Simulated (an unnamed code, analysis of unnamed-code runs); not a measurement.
# The hydrogen interstitial H_i (4-fold void) in YPO4 (I4_1/amd) at charge −1, part 2 of 2

How does the lattice of YPO4 (I4_1/amd) respond to H_i (4-fold void) at charge −1, and which states lie at the filling edge? The model is a cell of 48 host atoms with 1 H put in.

unnamed code; plane-wave PAW DFT, LDA; relaxation and single points of a defect supercell at fixed charge in a uniform background.

So far: Starting point; Geometry, LDA.

### Step 3. Levels and charges at this geometry

Level of this step: plane-wave PAW DFT, LDA; single point of a charged defect supercell on the structure relaxed with LDA (unnamed code).

This run also reports how far each state near the gap is spread.

qm1.point/input.yaml

```yaml
crystal:
  checkpoint: "../qm1.relax_smeared.run"
  host: checkpoint
total_charge: -1
basis:
  ecutwfc: 420
  xc_grid: 2
hamiltonian:
  xc: lda
kpoints:
  mp_grid: { grid: [1, 1, 1] }
scf:
  occupations: { method: fermi_dirac, width: 0.01 }
  max_iter: 80
output:
  forces: true
  eigenvalues: true
  charged_corrections:
    epsilon: [3.21, 3.21, 3.63]
    static_epsilon: [8.66, 8.66, 9.87]
    defect_position: [0.839241, 0.285759, 0.910759]
  eigenstates: { localisation: true }
  populations: true
  band_densities: [{ bands: [v1, v1] }, { bands: [c1, c1] }]
  write_density: true
  write_potential: true
  volumetric_format: npy
checkpoint:
  write: "../qm1.point.run"
  compress: false
  write_wavefunctions: false
  write_every: 100000
```

Launch:

```bash
dft run input.yaml --threads 4 --pin off --max-ram 7536MiB --backend cpu --events-out ev --progress --plain --runs-dir out
```

Numbers of over 12 decimals in the logs are rounded to 6 here.

The log of the run:

```text
[...]
crystal.checkpoint: the structure is that of <dir>, a `relax` run, at its step 10: its result, under lda at a charge of -1 e; 49 atoms read, 0 with a starting moment; no density is read with it (checkpoint.read); crystal.structure_sha256 for this input is
[...]
Crystal: 49 atoms, lattice volume = 553.251 Å³
Basis set: ecut = 420 eV, 10759 PW (Γ), exchange–correlation on 128×128×144 points (8 copies of the dense FFT grid, shifted against one another)
Bands: 210, of which v1, the nominal top of the filled ones, is band 161 counted from 1 (160 counted from 0)
Symmetry: 1 space group operations
[...]
k-points: 1
[...]
SCF iter   1: F=—  HF=-53615.322721 eV  |F-HF|=—  |Δ(HF+E_count)|=         —  Δρ=2.23e-2  dr2=2.65e0  ethr=1.77e-3  ⟨swp⟩=8.0  Hψ=1060  notcnv=0  defer=10
[...]
SCF iter   9: F=-53614.518728 eV  HF=-53614.518728 eV  |F-HF|=1.67e-8  |Δ(HF+E_count)|=   9.52e-8  Δρ=2.99e-6  dr2=4.42e-8  ethr=3.11e-11  ⟨swp⟩=21.0  Hψ=2150  notcnv=0
SCF 1 converged in 9 iterations: F = -53614.518728 eV  dr2 = 4.42e-8
[...]
SCF converged after 9 iterations
Free energy (F): -53614.518728 eV
[...]
Internal energy: -53614.518728 eV  (E = F + TS)
E sigma→0 (E₀):  -53614.518728 eV
Fermi energy:    11.093559 eV
[...]
--- Forces (eV/Å), atoms counted from 1 ---
  atom   1  Y     -0.00024345     0.00087360    -0.00021237
  atom   2  Y      0.00034084     0.00005656     0.00069418
  [... 5 atoms left out ...]
  atom   8  Y     -0.00000326    -0.00042677     0.00065257
  [... 6 atoms left out ...]
  atom  15  P     -0.00013178    -0.00038973     0.00020822
  [... 1 atom left out ...]
  atom  17  O      0.00015213     0.00020272     0.00007481
  [... 10 atoms left out ...]
  atom  28  O      0.00010368    -0.00020418    -0.00014891
  [... 2 atoms left out ...]
  atom  31  O     -0.00043301    -0.00021424    -0.00016860
  [... 3 atoms left out ...]
  atom  35  O      0.00051269     0.00013199    -0.00052549
  [... 4 atoms left out ...]
  atom  40  O      0.00057694     0.00014679    -0.00006551
  [... 3 atoms left out ...]
  atom  44  O     -0.00017682     0.00016364    -0.00002591
  [... 4 atoms left out ...]
  atom  49  H      0.00081012     0.00021152    -0.00012758
  max |Σ_I F_I| component: 9.20e-6 eV/Å
[...]
F Makov-Payne    = n/a  (the rows are of the electrons' constant alone; dft place-levels tells what screens the charge)
[...]
--- Band table (eV) ---
[...]
--- Löwdin populations: 49 sites ---
  site symbol       q [e]
     0      Y      9.9886
     1      Y      9.8783
  [... 5 atoms left out ...]
     7      Y      9.9886
  [... 6 atoms left out ...]
    14      P      2.8559
  [... 1 atom left out ...]
    16      O      6.7127
  [... 10 atoms left out ...]
    27      O      6.7005
  [... 2 atoms left out ...]
    30      O      6.7211
  [... 3 atoms left out ...]
    34      O      6.7005
  [... 4 atoms left out ...]
    39      O      6.7127
  [... 3 atoms left out ...]
    43      O      6.7211
  [... 4 atoms left out ...]
    48      H      1.2401
  spilling = 0.011260 (of n_electrons = 322.000000)
--- Band densities, each state counted as filled ---
  window                                       electrons  max residual (eV)  cut levels
  bands: [v1, v1]                               2.000000             1.7e-9           0
  bands: [c1, c1]                               2.000000             8.9e-5           0
```

The job ended after 5.7 s (4 threads of Arm Neoverse V1, shared host; peak memory 0.68 GiB; 20 s of CPU time).

In the SCF lines HF is the Harris–Foulkes energy and dr2 the Hartree energy of the density residual, in eV; the loop may stop once dr2 is under the threshold and the program's other checks hold. Hψ counts applications of the Hamiltonian.

From eigenstates.tsv, first k-point; energies on the run's zero. The participation number counts the atoms that a state is spread over, of 49; bands count from 0.

```csv
spin,band,energy (eV),occupation,participation,largest share on,share
both,155,6.337,2.00,24.4,O35,0.07
both,156,6.379,2.00,18.4,O17,0.10
both,157,6.486,2.00,17.3,O17,0.09
both,158,6.497,2.00,16.3,O45,0.09
both,159,6.818,2.00,29.3,O41,0.06
both,160,9.220,2.00,3.1,H49,0.55
both,161,12.967,0.00,14.2,Y7,0.14
both,162,13.001,0.00,13.3,Y2,0.13
both,163,13.063,0.00,27.8,Y2,0.07
both,164,13.160,0.00,17.3,Y6,0.15
both,165,13.165,0.00,12.4,Y3,0.18
```

Under LDA at the zone centre alone, the highest filled state is spread over 3 of 49 atoms, and the lowest empty one, 3.75 eV above it, is spread over 14 of 49 atoms.

Valence electrons by atom (Löwdin), nearest atoms first, with the excess over far atoms of the same element, which can also hold differences between inequivalent host sites (the log counts sites from 0):

```csv
atom,distance from the centre (Å),electrons,excess
H49,0.09,1.240,-
Y8,2.12,9.989,0.104
Y1,2.12,9.989,0.104
O35,2.20,6.700,-0.017
O28,2.21,6.700,-0.017
O40,2.31,6.713,-0.005
O17,2.31,6.713,-0.005
O31,2.67,6.721,0.004
```

Smooth density of the highest filled band in the ac plane at fractional y = 0.286, through the centre, with atoms of Y and P and O and H within 0.45 Å of it.

Values in units of 1e-1 Å⁻³, 13 rows by 16 columns, each cell a mean:
```
0.0 0.0 0.0 0.0 0.0 0.0 0.0 0.0 0.0 0.0 0.1 0.5 2.4 4.9 1.5 0.2
0.1 0.0 0.0 0.0 0.0 0.0 0.0 0.0 0.0 0.0 0.0 0.2 1.5 7.1 5.2 0.9
0.1 0.1 0.1 0.0 0.0 0.0 0.0 0.0 0.0 0.0 0.0 0.0 0.2 1.1 1.8 0.7
0.1 1.1 0.3 0.0 0.0 0.0 0.0 0.0 0.0 0.1 0.1 0.0 0.0 0.1 0.2 0.1
0.1 0.1 0.2 0.2 0.1 0.0 0.0 0.0 0.0 0.0 0.0 0.0 0.0 0.0 0.1 0.2
0.0 0.0 0.0 0.1 0.0 0.0 0.1 0.1 0.0 0.0 0.0 0.0 0.0 0.0 0.0 0.0
0.0 0.0 0.0 0.0 0.0 0.0 0.0 0.0 0.0 0.0 0.0 0.0 0.0 0.0 0.0 0.0
0.0 0.0 0.0 0.0 0.0 0.0 0.0 0.0 0.0 0.0 0.0 0.0 0.0 0.0 0.0 0.0
0.0 0.0 0.0 0.0 0.0 0.0 0.0 0.0 0.0 0.0 0.0 0.0 0.0 0.0 0.0 0.0
0.0 0.0 0.0 0.0 0.0 0.0 0.0 0.0 0.0 0.0 0.0 0.0 0.0 0.0 0.0 0.0
0.0 0.0 0.0 0.0 0.0 0.0 0.0 0.0 0.1 0.0 0.0 0.0 0.0 0.0 0.1 0.0
0.0 0.0 0.0 0.0 0.0 0.0 0.0 0.0 0.0 0.0 0.0 0.0 0.0 0.1 0.1 0.0
0.0 0.0 0.0 0.0 0.0 0.0 0.0 0.0 0.0 0.0 0.1 0.3 0.5 0.3 0.1 0.0
```
Columns run along a (9.1 Å), rows up along c (9.6 Å). Atoms in or near the plane, at fractional coordinates: Y at (0.25, 0.25), P at (0.26, 0.74), O at (0.13, 0.70), O at (0.51, 0.16), O at (0.45, 0.58), O at (0.62, 0.71), H at (0.85, 0.90).

Smooth density of the lowest empty band in the ac plane at fractional y = 0.286, through the centre, with atoms of Y and P and O and H within 0.45 Å of it.

Values in units of 1e-2 Å⁻³, 13 rows by 16 columns, each cell a mean:
```
0.2 0.1 0.0 0.0 0.2 0.2 0.1 0.0 0.1 0.1 0.1 0.0 0.0 0.0 0.0 0.1
0.0 0.1 0.0 0.0 0.1 0.0 0.0 0.0 0.0 0.1 0.1 0.1 0.0 0.0 0.0 0.0
0.0 0.0 0.0 0.1 0.4 0.7 0.3 0.1 0.0 0.1 0.0 0.1 0.0 0.1 0.1 0.0
0.0 0.0 0.1 0.5 0.5 0.8 0.8 0.4 0.1 1.3 0.5 0.1 0.2 0.2 0.7 0.2
0.0 0.0 0.0 0.2 1.0 0.6 0.2 0.3 0.2 0.1 0.2 0.0 0.2 0.2 0.2 0.2
0.0 0.0 0.0 0.0 0.1 0.3 0.4 0.1 0.1 0.0 0.0 0.0 0.0 0.1 0.1 0.0
0.1 0.0 0.1 0.1 0.0 0.1 0.3 0.3 0.1 0.0 0.0 0.0 0.0 0.0 0.0 0.0
0.3 0.3 0.3 1.2 0.6 0.1 0.8 2.2 1.7 0.2 0.1 0.0 0.0 0.0 0.0 0.0
0.4 1.9 2.3 3.4 5.1 0.9 0.3 1.9 3.9 1.8 0.1 0.1 0.0 0.0 0.0 0.0
0.0 0.7 4.1 3.9 4.3 1.5 0.1 0.2 0.9 0.8 0.1 0.0 0.0 0.0 0.0 0.0
0.1 0.0 0.5 2.8 2.6 0.3 0.3 0.1 0.4 0.3 0.1 0.0 0.0 0.0 0.0 0.2
0.6 0.1 0.3 2.1 3.4 0.9 0.2 0.3 0.2 0.3 0.1 0.0 0.0 0.0 0.1 0.5
0.5 0.2 0.0 0.4 1.0 0.8 0.1 0.1 0.2 0.1 0.0 0.0 0.0 0.0 0.1 0.3
```
Columns run along a (9.1 Å), rows up along c (9.6 Å). Atoms in or near the plane, at fractional coordinates: Y at (0.25, 0.25), P at (0.26, 0.74), O at (0.13, 0.70), O at (0.51, 0.16), O at (0.45, 0.58), O at (0.62, 0.71), H at (0.85, 0.90).

Electrostatic potential energy in the ac plane at fractional y = 0.286, through the centre, with atoms of Y and P and O and H within 0.45 Å of it. With pseudopotentials it is smooth inside the atoms' cores, unlike the true potential.

Ten even steps from '_' (-39 eV) to '@' (14 eV), each cell a mean:
```
@@@@@@@@@@@@@@@@@@@@@@@@@@@@@@@@@@@@@@@@@@@@@@@@@@
@@@@@@@@@@@@@@@@@@@@@@@@@@@@@@@@@@@@@@@@++==%%@@@@
@@@@@@@@@@@@@@@@@@@@@@@@@@@@@@@@@@@@@@@@##::**@@@@
@@@@@@%%####%%@@@@@@@@@@@@@@@@@@@@@@@@@@@@%%%%@@@@
@@@@@@##++::==##%%@@@@@@@@%%**##%%@@%%%%%%%%%%@@@@
@@######--____..**%%@@@@@@**::..++%%%%##++++**##@@
%%++::--==______::##@@@@@@%%::__..++%%##==....==##
%%**::..--==..__::**%%@@@@@@**::..==%%%%++..__..==
##%%##====##**++++++**%%@@@@@@%%**##@@@@##==::..--
##%%@@@@%%@@@@%%%%++::--##@@@@@@@@@@@@@@@@##**==++
%%%%@@@@@@@@@@@@@@##--..==%%@@@@@@@@@@@@@@@@%%%%##
@@@@@@@@@@@@@@@@@@@@##++++%%@@@@@@@@@@@@@@@@@@@@%%
@@@@@@@@@@@@@@@@@@@@@@@@%%@@@@@@@@@@@@@@@@@@@@@@@@
@@@@@@@@@@@@@@@@@@@@@@@@@@@@@@@@@@@@@@@@@@@@@@@@@@
@@@@%%%%%%%%%%@@@@@@@@@@%%%%%%%%@@@@@@@@@@@@@@@@@@
@@@@%%**====**%%@@@@@@@@%%%%%%%%%%%%%%@@@@@@@@@@@@
@@@@%%==..__..++%%@@@@@@@@%%%%%%%%%%%%%%%%@@@@@@@@
@@@@%%++________++%%@@%%##%%%%%%%%%%%%%%%%##%%%%@@
%%%%%%##--______::**%%**--==##%%%%%%%%%%##++++##%%
%%##%%%%##--____::**%%##::..==%%@@@@@@%%##==::==##
%%%%%%@@%%##++==++##%%@@##--==%%@@@@@@@@%%++----**
%%@@@@@@@@@@%%%%%%%%%%@@@@%%%%@@@@@@@@@@@@##++++**
%%@@@@@@@@@@@@@@@@@@@@@@@@@@@@@@@@@@@@@@@@@@%%%%%%
@@@@@@@@@@@@@@@@@@@@@@@@@@@@@@@@@@@@@@@@@@@@@@@@@@
```
Columns run along a (9.1 Å; values clipped at the 3rd and 97th percentile), rows up along c (9.6 Å). Atoms in or near the plane, at fractional coordinates: Y at (0.25, 0.25), P at (0.26, 0.74), O at (0.13, 0.70), O at (0.51, 0.16), O at (0.45, 0.58), O at (0.62, 0.71), H at (0.85, 0.90).

### Step 4. Summary of results

```json
{"charge": "−1", "total moment": "none, the run has no spin polarisation", "energy gained in the first finished relaxation of this state as set up": "2.85 eV, from the start as set up", "largest displacement from the places given at the start": "0.42 Å", "neighbours of H49": "Y 2.07, Y 2.07, O 2.24, O 2.24, O 2.24, O 2.24 Å", "highest filled state at the first k-point": "spread over 3 of 49 atoms", "lowest empty state at the first k-point": "3.75 eV above it, spread over 14 of 49 atoms"}
```

**Reading.** At charge −1 the cell relaxes by 2.85 eV from its start (a figure that depends in part on that start) in its first finished relaxation; after the last one (LDA) atoms stand up to 0.42 Å from the places given at the start; at the first k-point the highest filled state is spread over 3 of 49 atoms and the lowest empty one lies 3.75 eV above it. The energy fell by 2.847 eV from the randomly displaced start; against the sites as typed, O40 ends farthest off, by 0.42 Å, once the mean shift is taken out. Limits: sampling at the zone centre alone can move energies of charged and open-shell states by tenths of an eV or more in cells of this size; LDA makes the gap too small and tends to spread out bound carriers.

[Logs are printed without paths, hosts, clocks, repeated set-up lines and the standing remarks that a program may print on its own settings, such as how far it seeks lower states.]

[Hosts, paths, dates, database ids (printed as entryN), source tags and the programs' standing remarks are cut or masked in the printed files.]

[A defect's name tells the site on which it was built; relaxed atoms can leave that site.]

[For some hosts the program warned that the k-mesh of the response run may be too coarse for force constants and the static dielectric constant; such warnings are not shown here.]
